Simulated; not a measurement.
# Si (Fd-3m): Te_Si, q = 0, part 2 of 2

How does the lattice of Si (Fd-3m) respond to Te_Si at charge 0, and which states lie at the filling edge? The model is a cell of 64 host atoms with 1 Si taken out and 1 Te put in.

Plane-wave PAW DFT, PBE; relaxation and single points of a defect supercell.

So far: The structure; Relaxation, PBE.

## 3. Single point

Level of this step: plane-wave PAW DFT, PBE; single point of a neutral defect supercell on the structure relaxed with PBE.

The relaxed structure is kept and the sampling changed to a 2×2×2 shifted mesh. This run also reports how far each state near the gap is spread, and the spin density at the nuclei.

The sampling is now a 2×2×2 shifted mesh.

Contents of q0_M2.point/input.yaml:

```yaml
crystal:
  checkpoint: "../q0_M2.relax_smeared.run"
  host: checkpoint
basis:
  ecutwfc: 420
  xc_grid: 2
hamiltonian:
  xc: pbe
kpoints:
  mp_grid: { grid: [2, 2, 2], shift: [0.5, 0.5, 0.5] }
magnetization:
  spin_polarized: true
  initial_magnetization: 2
  spin_locking: { lock_magnetization: hard }
scf:
  occupations: { method: fermi_dirac, width: 0.01 }
  max_iter: 60
output:
  forces: true
  eigenvalues: true
  charged_corrections:
    epsilon: 12.98
    static_epsilon: 12.98
    defect_position: [0.5, 0.5, 0.5]
  eigenstates: { localisation: true }
  populations: true
  efg: {}
  band_densities: [{ bands: [v1, v1] }, { bands: [c1, c1] }]
  write_density: true
  write_potential: true
  volumetric_format: npy
checkpoint:
  read: "../q0_M2.relax_smeared.run"
  write: "../q0_M2.point.run"
  compress: false
  write_wavefunctions: false
  write_every: 100000
```

Launch:

```sh
$ dft run input.yaml --threads 4 --pin off --max-ram 9420MiB --backend cpu --events-out ev --progress --plain --runs-dir out
```

Numbers of over 12 decimals in the logs are rounded to 6 here.

What it wrote:

```text
[...]
crystal.checkpoint: the structure is that of <dir>, a `relax` run, at its step 13: its result, under pbe at a charge of 0 e; 64 atoms read, 0 with a starting moment; crystal.structure_sha256 for this input is
Te: output.efg is read without spin–orbit coupling, which moves field gradients at and beside such atoms by some per cent and up to a factor of two; PAW files take it under magnetization.noncollinear and magnetization.spin_orbit
[...]
Crystal: 64 atoms, lattice volume = 1309.184 Å³
Basis set: ecut = 420 eV, 25677 PW (Γ), exchange–correlation on 150×150×150 points (8 copies of the dense FFT grid, shifted against one another)
Bands: 199, of which v1, the nominal top of the filled ones, is band 134 counted from 1 (133 counted from 0)
Symmetry: 1 space group operations
[...]
k-points: 4 of 8 (time reversal used)
[...]
Stability of the state it starts from, as read at its close in the collinear treatment: not read negative (Ritz values of 1 − χ₀K, real part plus size of imaginary part, from 0.95 to 1.2, by its mixing steps under no symmetry); [...]
Starting moments: Σ|m| = 2 μB on 64 of 64 sites; this step starts from the density that it was given
[...]
iter 1 solved again at ethr=6.39e-5 eV; its pass at ethr=3.10e-3 eV (dr2=1.71e-1 eV) is discarded
[...]
SCF iter   8: F=-47033.763664 eV  HF=-47033.763664 eV  |F-HF|=1.01e-9  |Δ(HF+E_count)|=   5.44e-8  Δρ=2.92e-7 (↑2.92e-7 ↓2.75e-7)  dr2=7.88e-9  dr2_m=7.69e-11  M=2.000 μB ∫|m|=2.050 μB  ethr=2.54e-11  ⟨swp⟩=8.9  Hψ=8861  notcnv=0
SCF 1 converged in 8 iterations: F = -47033.763664 eV  dr2 = 7.88e-9
[...]
SCF converged after 8 iterations
[...]
Magnetization: 2.0000 μB (135.0000 up, 133.0000 down)
Absolute magnetization: 2.0490 μB (∫|ρ↑−ρ↓|, with the PAW one-centre terms)
[...]
Per-site moments (μB) at R_I (Å): [(0.0026591, 0.977986), (0.00494498, 0.973495), (0.00495303, 0.973497), [... 61 left out ...]
Free energy (F): -47033.763664 eV
[...]
Internal energy: -47033.756948 eV  (E = F + TS)
E sigma→0 (E₀):  -47033.760306 eV
Entropy (-TS):   -0.006716 eV (-0.105 meV/atom)
Fermi energy:    6.922956 (↑ 7.066506, ↓ 6.322407) eV
[...]
--- Forces (eV/Å), atoms counted from 1 ---
  atom   1  Si     0.03435160     0.03328033     0.03390334
  atom   2  Si     0.10527024    -0.06769194    -0.06743559
  [... 9 atoms left out ...]
  atom  12  Si    -0.10605642    -0.10757809     0.01655478
  [... 3 atoms left out ...]
  atom  16  Si     0.08691984     0.08632088    -0.11458598
  [... 2 atoms left out ...]
  atom  19  Si    -0.10614741     0.01673833    -0.10802670
  [... 3 atoms left out ...]
  atom  23  Si     0.08552153    -0.11077194     0.08669484
  [... 10 atoms left out ...]
  atom  34  Si     0.01526845    -0.10776879    -0.10802528
  [... 3 atoms left out ...]
  atom  38  Si    -0.11318793     0.08752518     0.08945487
  [... 11 atoms left out ...]
  atom  50  Si     0.12571981    -0.06264083    -0.09312330
  [... 6 atoms left out ...]
  atom  57  Te     0.15299484     0.15230540     0.15429499
  [... 2 atoms left out ...]
  atom  60  Si    -0.06292566    -0.06552099    -0.00927098
  atom  61  Si    -0.11202571    -0.11353256    -0.11459065
  [... 3 atoms left out ...]
  max |Σ_I F_I| component: 9.52e-6 eV/Å
--- PAW observables at the nuclei: V_zz in 10²¹ V/m², potentials from the cell's mean, atoms counted from 1 ---
  [... 22 lines on atoms farther from the defect left out ...]
  atom  12  Si V_zz =    +0.718345   η = 0.1472   by run symmetry: allowed
            electrostatic potential = -1358.377249 V   contact ρ = 12810.837364 e/Å³   contact ρ_s (e/Å³): all electrons +0.142847, valence +0.142463
  [... 6 lines on atoms farther from the defect left out ...]
  atom  16  Si V_zz =    +7.589966   η = 0.0151   by run symmetry: allowed
[...]
atom  19  Si V_zz =    +0.719508   η = 0.1455   by run symmetry: allowed
[...]
atom  23  Si V_zz =    +7.584712   η = 0.0143   by run symmetry: allowed
[...]
atom  34  Si V_zz =    +0.718668   η = 0.1453   by run symmetry: allowed
[...]
atom  38  Si V_zz =    +7.595502   η = 0.0143   by run symmetry: allowed
[...]
atom  50  Si V_zz =    +0.801329   η = 0.4094   by run symmetry: allowed
[...]
atom  57  Te V_zz =    -1.366452   η = 0.0164   by run symmetry: allowed
[...]
atom  60  Si V_zz =    +0.810441   η = 0.2918   by run symmetry: allowed
[...]
atom  61  Si V_zz =    +7.429510   η = 0.0005   by run symmetry: allowed
[...]
--- Band table (eV; the first three rows and the last of 8) ---
[...]
[... further k-points left out ...]
--- Löwdin populations: 64 sites ---
  site symbol       q [e]    m [muB]
     0     Si      3.9649     0.0110
     1     Si      3.9635     0.0189
  [... 9 atoms left out ...]
    11     Si      3.9694     0.0211
  [... 3 atoms left out ...]
    15     Si      3.9453     0.1152
  [... 2 atoms left out ...]
    18     Si      3.9694     0.0211
  [... 3 atoms left out ...]
    22     Si      3.9453     0.1149
  [... 10 atoms left out ...]
    33     Si      3.9693     0.0211
  [... 3 atoms left out ...]
    37     Si      3.9452     0.1153
  [... 11 atoms left out ...]
    49     Si      3.9669     0.0184
  [... 6 atoms left out ...]
    56     Te     15.6210     0.0737
  [... 2 atoms left out ...]
    59     Si      3.9673     0.0201
    60     Si      3.9613     0.1266
  [... 3 atoms left out ...]
  spilling = 0.009807 (of n_electrons = 268.000000)
--- Band densities, each state counted as filled ---
  window                                       electrons  max residual (eV)  cut levels
  bands: [v1, v1]                    1.000000 + 1.000000             2.4e-4           0
  bands: [c1, c1]                    1.000000 + 1.000000             3.5e-4           2
```

It took 3 min on 4 threads of Arm Neoverse V2, shared host; peak memory 5.2 GiB.

Under PBE at a 2×2×2 shifted mesh the largest force component on this structure is 0.15 eV/Å, so it isn't at rest in these settings.

States next to the filling edge at the first k-point, on the run's own zero (eigenstates.tsv). The participation number counts the atoms that a state is spread over, of 64; bands count from 0.

```csv
spin,band,energy (eV),occupation,participation,largest share on,share
down,127,5.064,1.00,62.0,Si6,0.02
down,128,5.375,1.00,53.2,Si1,0.04
down,129,5.375,1.00,53.2,Si1,0.04
down,130,5.401,1.00,53.3,Si9,0.03
down,131,5.845,1.00,63.1,Si17,0.02
down,132,5.845,1.00,63.1,Si33,0.02
down,133,6.779,0.00,33.1,Si16,0.08
down,134,7.126,0.00,63.0,Te57,0.02
down,135,7.127,0.00,63.0,Si38,0.02
down,136,7.369,0.00,50.7,Si61,0.06
down,137,7.481,0.00,58.0,Si16,0.04
up,129,5.358,1.00,52.9,Si1,0.04
up,130,5.386,1.00,53.4,Si9,0.03
up,131,5.829,1.00,63.1,Si17,0.02
up,132,5.829,1.00,63.1,Si33,0.02
up,133,6.647,1.00,29.7,Si16,0.08
up,134,7.075,0.30,62.6,Te57,0.03
up,135,7.075,0.30,62.6,Si38,0.03
up,136,7.283,0.00,47.0,Si61,0.07
up,137,7.413,0.00,55.5,Si16,0.05
up,138,7.413,0.00,55.5,Si23,0.05
up,139,7.561,0.00,53.6,Si61,0.04
```

Löwdin populations of the atoms near the centre, and their excess over far atoms of the same element, which can also hold differences between inequivalent host sites (the log counts sites from 0):

```csv
atom,distance from the centre (Å),electrons,excess
Te57,0.07,15.621,-
Si61,2.64,3.961,-0.003
Si23,2.68,3.945,-0.019
Si38,2.68,3.945,-0.019
Si16,2.69,3.945,-0.019
Si19,3.90,3.969,0.005
Si34,3.91,3.969,0.005
Si12,3.91,3.969,0.005
```

The largest moments in the atoms' spheres: Si61 0.04, Si38 0.04, Si16 0.04, Si23 0.04, Te57 0.03, Si17 0.01 μB.

Isotropic hyperfine couplings from the contact spin densities (Fermi contact term with core polarisation, no dipolar part), the largest:

```csv
atom,isotope,distance from the centre (Å),contact spin density (e/Å³),A (MHz)
Te57,125Te,0.07,12.6,-1323.2
Si61,29Si,2.64,0.652,-42.9
Si33,29Si,7.73,0.400,-26.3
Si17,29Si,7.73,0.400,-26.3
Si9,29Si,7.72,0.399,-26.3
Si16,29Si,2.69,0.343,-22.6
Si23,29Si,2.68,0.343,-22.6
Si38,29Si,2.68,0.341,-22.5
Si45,29Si,4.55,0.339,-22.3
Si53,29Si,4.54,0.339,-22.3
```

Spin density in the ac plane at fractional y = 0.500, through the centre, with atoms of Si and Te within 0.45 Å of it.

Values in units of 1e-3 e/Å³, 13 rows by 16 columns, each cell a mean:
```
1.7 1.6 1.4 1.3 1.2 1.3 1.3 1.0 0.6 0.9 1.1 1.1 1.4 1.4 1.3 1.8
1.2 1.9 2.5 1.7 1.4 1.6 1.4 1.1 1.0 1.3 1.2 0.8 2.1 3.1 2.0 1.2
1.4 2.2 2.9 2.0 1.5 1.6 1.3 1.3 1.4 1.5 1.2 0.6 2.3 3.7 2.2 1.4
1.2 1.3 1.4 1.0 0.8 1.5 2.2 2.0 1.8 2.1 1.8 0.9 0.6 0.9 1.0 1.2
0.8 0.7 0.6 0.9 2.1 4.1 3.8 1.7 0.8 2.3 3.4 2.0 1.3 1.1 1.2 1.0
0.5 0.3 0.8 1.3 2.2 2.7 2.1 4.9 4.9 1.4 1.8 2.1 1.5 1.4 1.0 0.8
0.4 0.6 0.9 1.3 1.8 1.6 3.7 3.1 0.9 4.3 1.1 1.9 1.5 1.2 1.0 0.7
1.0 1.0 1.1 1.1 2.1 3.0 2.9 5.0 4.5 2.3 3.4 2.5 1.4 1.3 1.3 1.3
1.2 1.4 1.1 0.5 2.2 4.1 3.4 1.9 1.6 3.2 4.1 1.8 1.3 1.8 1.5 1.3
1.3 1.5 2.0 1.2 0.9 1.7 1.8 1.8 1.8 2.0 1.8 0.9 0.9 1.7 1.3 1.3
1.2 1.6 2.2 2.6 1.5 0.7 1.0 1.2 1.1 1.0 0.7 1.1 2.4 2.5 1.9 1.3
1.1 1.0 1.6 1.8 1.6 1.4 1.2 0.8 0.5 0.4 0.7 1.2 2.2 2.6 1.9 1.4
1.4 1.3 1.0 1.3 1.4 1.2 1.0 0.6 0.4 0.5 0.8 1.2 1.5 1.4 1.4 1.7
```
Columns run along a (10.9 Å), rows up along c (10.9 Å). Atoms in or near the plane, at fractional coordinates: Si at (0.00, 0.00), Si at (0.25, 0.25), Si at (0.00, 0.50), Si at (0.25, 0.75), Si at (0.50, 0.00), Si at (0.75, 0.25), Te at (0.50, 0.50), Si at (0.75, 0.75).

Valence density in the ac plane at fractional y = 0.500, through the centre, with atoms of Si and Te within 0.45 Å of it. It is the smooth field of the valence electrons, not physical close to the nuclei.

Ten steps, logarithmic in the rise over the least value, from '_' (0 e/Å³) to '@' (13 e/Å³), each cell a mean:
```
..::::::..____________..::::::..::::::..______________..::::::
::::::::..____________....::::::::::::....__________....::::::
..............................................................
____......::::::::::::......______........::::::::::::......__
______....::::::::::::....____________..::::::::::::::..______
______....::::....::::....____________..::::::....::::..______
______....::::::::::::..______________..::::::..::::::..______
______....::::::::::::....____________....::::::::::::....____
..............................................................
::::::......__________....::::----::......________......::::::
::::::::..____________..::--**##**==::..____________....::::::
..::::::..____________..::++%%@@@@**--..______________..::::..
..::::::..____________..::++%%@@%%**--..______________..::::::
::::::::..____________..::--++**++--::..____________....::::::
..........................::::::::::..........................
____......::::::::::............______......::::::::........__
______....::::::::::::....____________....::::::::::::..______
______....::::....::::....____________..::::::....::::..______
______....::::....::::....____________..::::::..::::::..______
______....::::::::::::....__________....::::::::::::::....____
..............::..............................::::............
::::::........______......::::::::::::......______......::::::
::::::::..____________..::::::::::::::....__________....::::::
..::::::..____________..::::::....::::..______________..::::..
```
Columns run along a (10.9 Å), rows up along c (10.9 Å). Atoms in or near the plane, at fractional coordinates: Si at (0.00, 0.00), Si at (0.25, 0.25), Si at (0.00, 0.50), Si at (0.25, 0.75), Si at (0.50, 0.00), Si at (0.75, 0.25), Te at (0.50, 0.50), Si at (0.75, 0.75).

Electrostatic potential energy in the ac plane at fractional y = 0.500, through the centre, with atoms of Si and Te within 0.45 Å of it. With pseudopotentials it is smooth inside the atoms' cores, unlike the true potential.

Ten even steps from '0' (-49 eV) to '9' (10 eV), each cell a mean:
```
0269999999999620048999999999841
5789999999999875689999999999986
9999999999999999999999999999999
9999998888999999999999888899999
9999985225899999999997423689999
9999961002799999999985000489999
9999973004799999999986201589999
9999987668999999999998767899999
9999999999999999999999999999999
8899999999999877789999999999998
2579999999998678768999999999863
0168999999997699976999999999730
0269999999997699977999999999841
5789999999998766668999999999986
9999999999999988899999999999999
9999998889999999999999888999999
9999985336899999999998534789999
9999962002799999999985000489999
9999973003799999999986101489999
9999987557899999999998656799999
9999999999999999999999999999999
8899999999999988899999999999998
2579999999999852368999999999863
0168999999999610038999999999730
```
Columns run along a (10.9 Å; values clipped at the 3rd and 97th percentile), rows up along c (10.9 Å). Atoms in or near the plane, at fractional coordinates: Si at (0.00, 0.00), Si at (0.25, 0.25), Si at (0.00, 0.50), Si at (0.25, 0.75), Si at (0.50, 0.00), Si at (0.75, 0.25), Te at (0.50, 0.50), Si at (0.75, 0.75).

## 4. A twin run

The same structure is run with another model, to see what that does to the forces and levels; the change is named below.

Contents of q0_M2.try0/input.yaml:

```yaml
crystal:
  lattice:
    - [10.93956825, 0.0, 0.0]
    - [0.0, 10.93956825, 0.0]
    - [0.0, 0.0, 10.93956825]
  atoms:
    - { symbol: Si, position: [-0.00013847, -0.00014763, 0.00052652] }
    - { symbol: Si, position: [-0.00101541, 0.25016188, 0.25086212] }
[... 9 atom lines left out ...]
    - { symbol: Si, position: [0.24728944, 0.24726794, 0.49821247] }
[... 3 atom lines left out ...]
    - { symbol: Si, position: [0.35841463, 0.3583827, 0.64269257] }
[... 2 atom lines left out ...]
    - { symbol: Si, position: [0.24728454, 0.49748381, 0.24796733] }
[... 3 atom lines left out ...]
    - { symbol: Si, position: [0.35844148, 0.64191556, 0.35910621] }
[... 10 atom lines left out ...]
    - { symbol: Si, position: [0.49752621, 0.24724608, 0.24794699] }
[... 3 atom lines left out ...]
    - { symbol: Si, position: [0.64204682, 0.35832139, 0.35900497] }
[... 11 atom lines left out ...]
    - { symbol: Si, position: [0.50123822, 0.75397584, 0.24755374] }
    - { symbol: Si, position: [0.75401791, 0.50120534, 0.24752696] }
[... 5 atom lines left out ...]
    - { symbol: Te, position: [0.49594717, 0.49581977, 0.49654032] }
    - { symbol: Si, position: [0.4974248, 0.75307324, 0.75376499] }
[... 1 atom line left out ...]
    - { symbol: Si, position: [0.75307878, 0.753073, 0.49811395] }
    - { symbol: Si, position: [0.63892383, 0.63890563, 0.63963009] }
[... 2 atom lines left out ...]
    - { symbol: Si, position: [0.87522141, 0.87518021, 0.62602602] }
  host:
    repeats: [2, 2, 2]
    atoms:
      - { symbol: Si, position: [0.0, 0.0, 0.0] }
      - { symbol: Si, position: [0.0, 0.5, 0.5] }
      # ... 6 more atoms of the perfect host
basis:
  ecutwfc: 420
  xc_grid: 2
hamiltonian:
  xc: revpbe
kpoints:
  mp_grid: { grid: [1, 1, 1] }
magnetization:
  spin_polarized: true
  initial_magnetization: 2
  spin_locking: { lock_magnetization: hard }
scf:
  occupations: { method: fermi_dirac, width: 0.01 }
  convergence: { dr2_threshold: 1.0e-08 }
  max_iter: 60
output:
  forces: true
  eigenvalues: true
  charged_corrections:
    epsilon: 12.98
    static_epsilon: 12.98
    defect_position: [0.5, 0.5, 0.5]
```

What it wrote:

```text
[...]
Crystal: 64 atoms, lattice volume = 1309.184 Å³
Basis set: ecut = 420 eV, 25677 PW (Γ), exchange–correlation on 150×150×150 points (8 copies of the dense FFT grid, shifted against one another)
Bands: 199, of which v1, the nominal top of the filled ones, is band 134 counted from 1 (133 counted from 0)
Symmetry: 1 space group operations
[...]
k-points: 1
[...]
Starting moments: Σ|m| = 2 μB on 64 of 64 sites
[...]
SCF iter   1: F=—  HF=-47179.894530 eV  |F-HF|=—  |Δ(HF+E_count)|=         —  Δρ=2.40e-2 (↑2.34e-2 ↓2.40e-2)  dr2=3.06e1  dr2_m=9.44e-3  M=2.000 μB ∫|m|=2.002 μB  β_m=0.30  ethr=3.10e-3  ⟨swp⟩=7.0  Hψ=1976  notcnv=0  defer=40
[...]
SCF iter  11: F=-47174.161767 eV  HF=-47174.161767 eV  |F-HF|=1.62e-9  |Δ(HF+E_count)|=   8.81e-9  Δρ=9.20e-8 (↑9.20e-8 ↓8.79e-8)  dr2=5.62e-10  dr2_m=2.81e-12  M=2.000 μB ∫|m|=2.214 μB  ethr=3.73e-12  ⟨swp⟩=23.5  Hψ=3397  notcnv=0
SCF 1 converged in 11 iterations: F = -47174.161767 eV  dr2 = 5.62e-10
[...]
SCF converged after 11 iterations
[...]
Magnetization: 2.0000 μB (135.0000 up, 133.0000 down)
Absolute magnetization: 2.2153 μB (∫|ρ↑−ρ↓|, with the PAW one-centre terms)
[...]
Per-site moments (μB) at R_I (Å): [(0.00134199, 0.977986), (0.00377248, 0.973495), (0.00378737, 0.973497), [... 61 left out ...]
Free energy (F): -47174.161767 eV
[...]
Internal energy: -47174.161640 eV  (E = F + TS)
E sigma→0 (E₀):  -47174.161704 eV
Entropy (-TS):   -0.000127 eV (-0.002 meV/atom)
Fermi energy:    6.736959 (↑ 6.921033, ↓ 6.429629) eV
[...]
--- Forces (eV/Å), atoms counted from 1 ---
  atom   1  Si     0.00173641     0.00033155     0.00114170
  atom   2  Si     0.00108697    -0.00100358    -0.00059115
  [... 9 atoms left out ...]
  atom  12  Si     0.00181542     0.00038435    -0.00421282
  [... 3 atoms left out ...]
  atom  16  Si     0.01047907     0.00973876    -0.00931779
  [... 2 atoms left out ...]
  atom  19  Si     0.00176155    -0.00408005     0.00007671
  [... 3 atoms left out ...]
  atom  23  Si     0.00923914    -0.00575929     0.01019527
  [... 10 atoms left out ...]
  atom  34  Si    -0.00535269     0.00022845     0.00002614
  [... 3 atoms left out ...]
  atom  38  Si    -0.00815582     0.01079944     0.01266673
  [... 11 atoms left out ...]
  atom  50  Si     0.00435255    -0.00008638    -0.00167343
  [... 6 atoms left out ...]
  atom  57  Te    -0.00875726    -0.00946837    -0.00773710
  [... 2 atoms left out ...]
  atom  60  Si     0.00032954    -0.00217903     0.00159009
  atom  61  Si    -0.00502015    -0.00609429    -0.00723457
  [... 3 atoms left out ...]
  max |Σ_I F_I| component: 4.33e-7 eV/Å
--- Band table (eV) ---
[...]
```

Elapsed: 18 s, on 4 threads; peak memory 1.8 GiB; 72 s of CPU time.

The run converged with other settings, drawn as a test and not checked for convergence; the results below rest on the first set.

What was changed: scf.convergence.dr2_threshold = 1e-08 and hamiltonian.xc = "revpbe" (was "pbe").

From the caveats of place-levels on the PBE run of this state at a 2×2×2 shifted mesh, each cut to its opening words:

- charge 0 (2 μB): its moments are held at its close (magnetization.spin_locking), by a field of 0.144 eV a Bohr magneton, and its energy and levels are of the state that this [...]

## 5. Summary of results

| Quantity | Value |
| --- | --- |
| charge | 0 |
| total moment | 2.00 μB, locked in the input |
| energy over the lowest state of this charge, uncorrected | 0.26 eV |
| energy gained in the first finished relaxation of this state as set up | 2.84 eV, from the randomly displaced start |
| largest displacement from the ideal sites | 0.32 Å |
| neighbours of Te57 | Si 2.66, Si 2.66, Si 2.66, Si 2.71, Si 3.85, Si 3.85, Si 3.85 Å |
| move of Te57 off its site | 0.07 Å |
| states at the filling edge | filled in part |

At charge 0 the cell relaxes by 2.84 eV from its start (a figure that depends in part on that start) in its first finished relaxation; after the last one (PBE) atoms stand up to 0.32 Å from the ideal sites. place-levels (PBE) holds charge 0 at 0 μB (lowest) and 2 μB (0.26 eV over the lowest), and puts (+1/0) at 0.49 eV above the valence top, with a gap of 0.61 eV. Another run of this charge, with another spin or start, lies 0.26 eV lower under PBE at a 2×2×2 shifted mesh, so this is not the ground state. The energy fell by 2.842 eV from the randomly displaced start; against the sites as typed, Si38 ends farthest off, by 0.32 Å, once the mean shift is taken out. Under PBE at a 2×2×2 shifted mesh, some levels at the filling edge are filled in part, under a smearing of 0.01 eV. Limits: PBE makes the gap too small and tends to spread out bound carriers; spin–orbit coupling, which can matter with heavy atoms, is left out; force components of up to 0.15 eV/Å remain in a run at the final settings.

[Logs are printed without paths, hosts, clocks, repeated set-up lines and the standing remarks that a program may print on its own settings, such as how far it seeks lower states.]

[Hosts, paths, dates, database ids (printed as entryN), source tags and the programs' standing remarks are cut or masked in the printed files.]

[A defect's name tells the site on which it was built; relaxed atoms can leave that site.]

[For some hosts the program warned that the k-mesh of the response run may be too coarse for force constants and the static dielectric constant; such warnings are not shown here.]
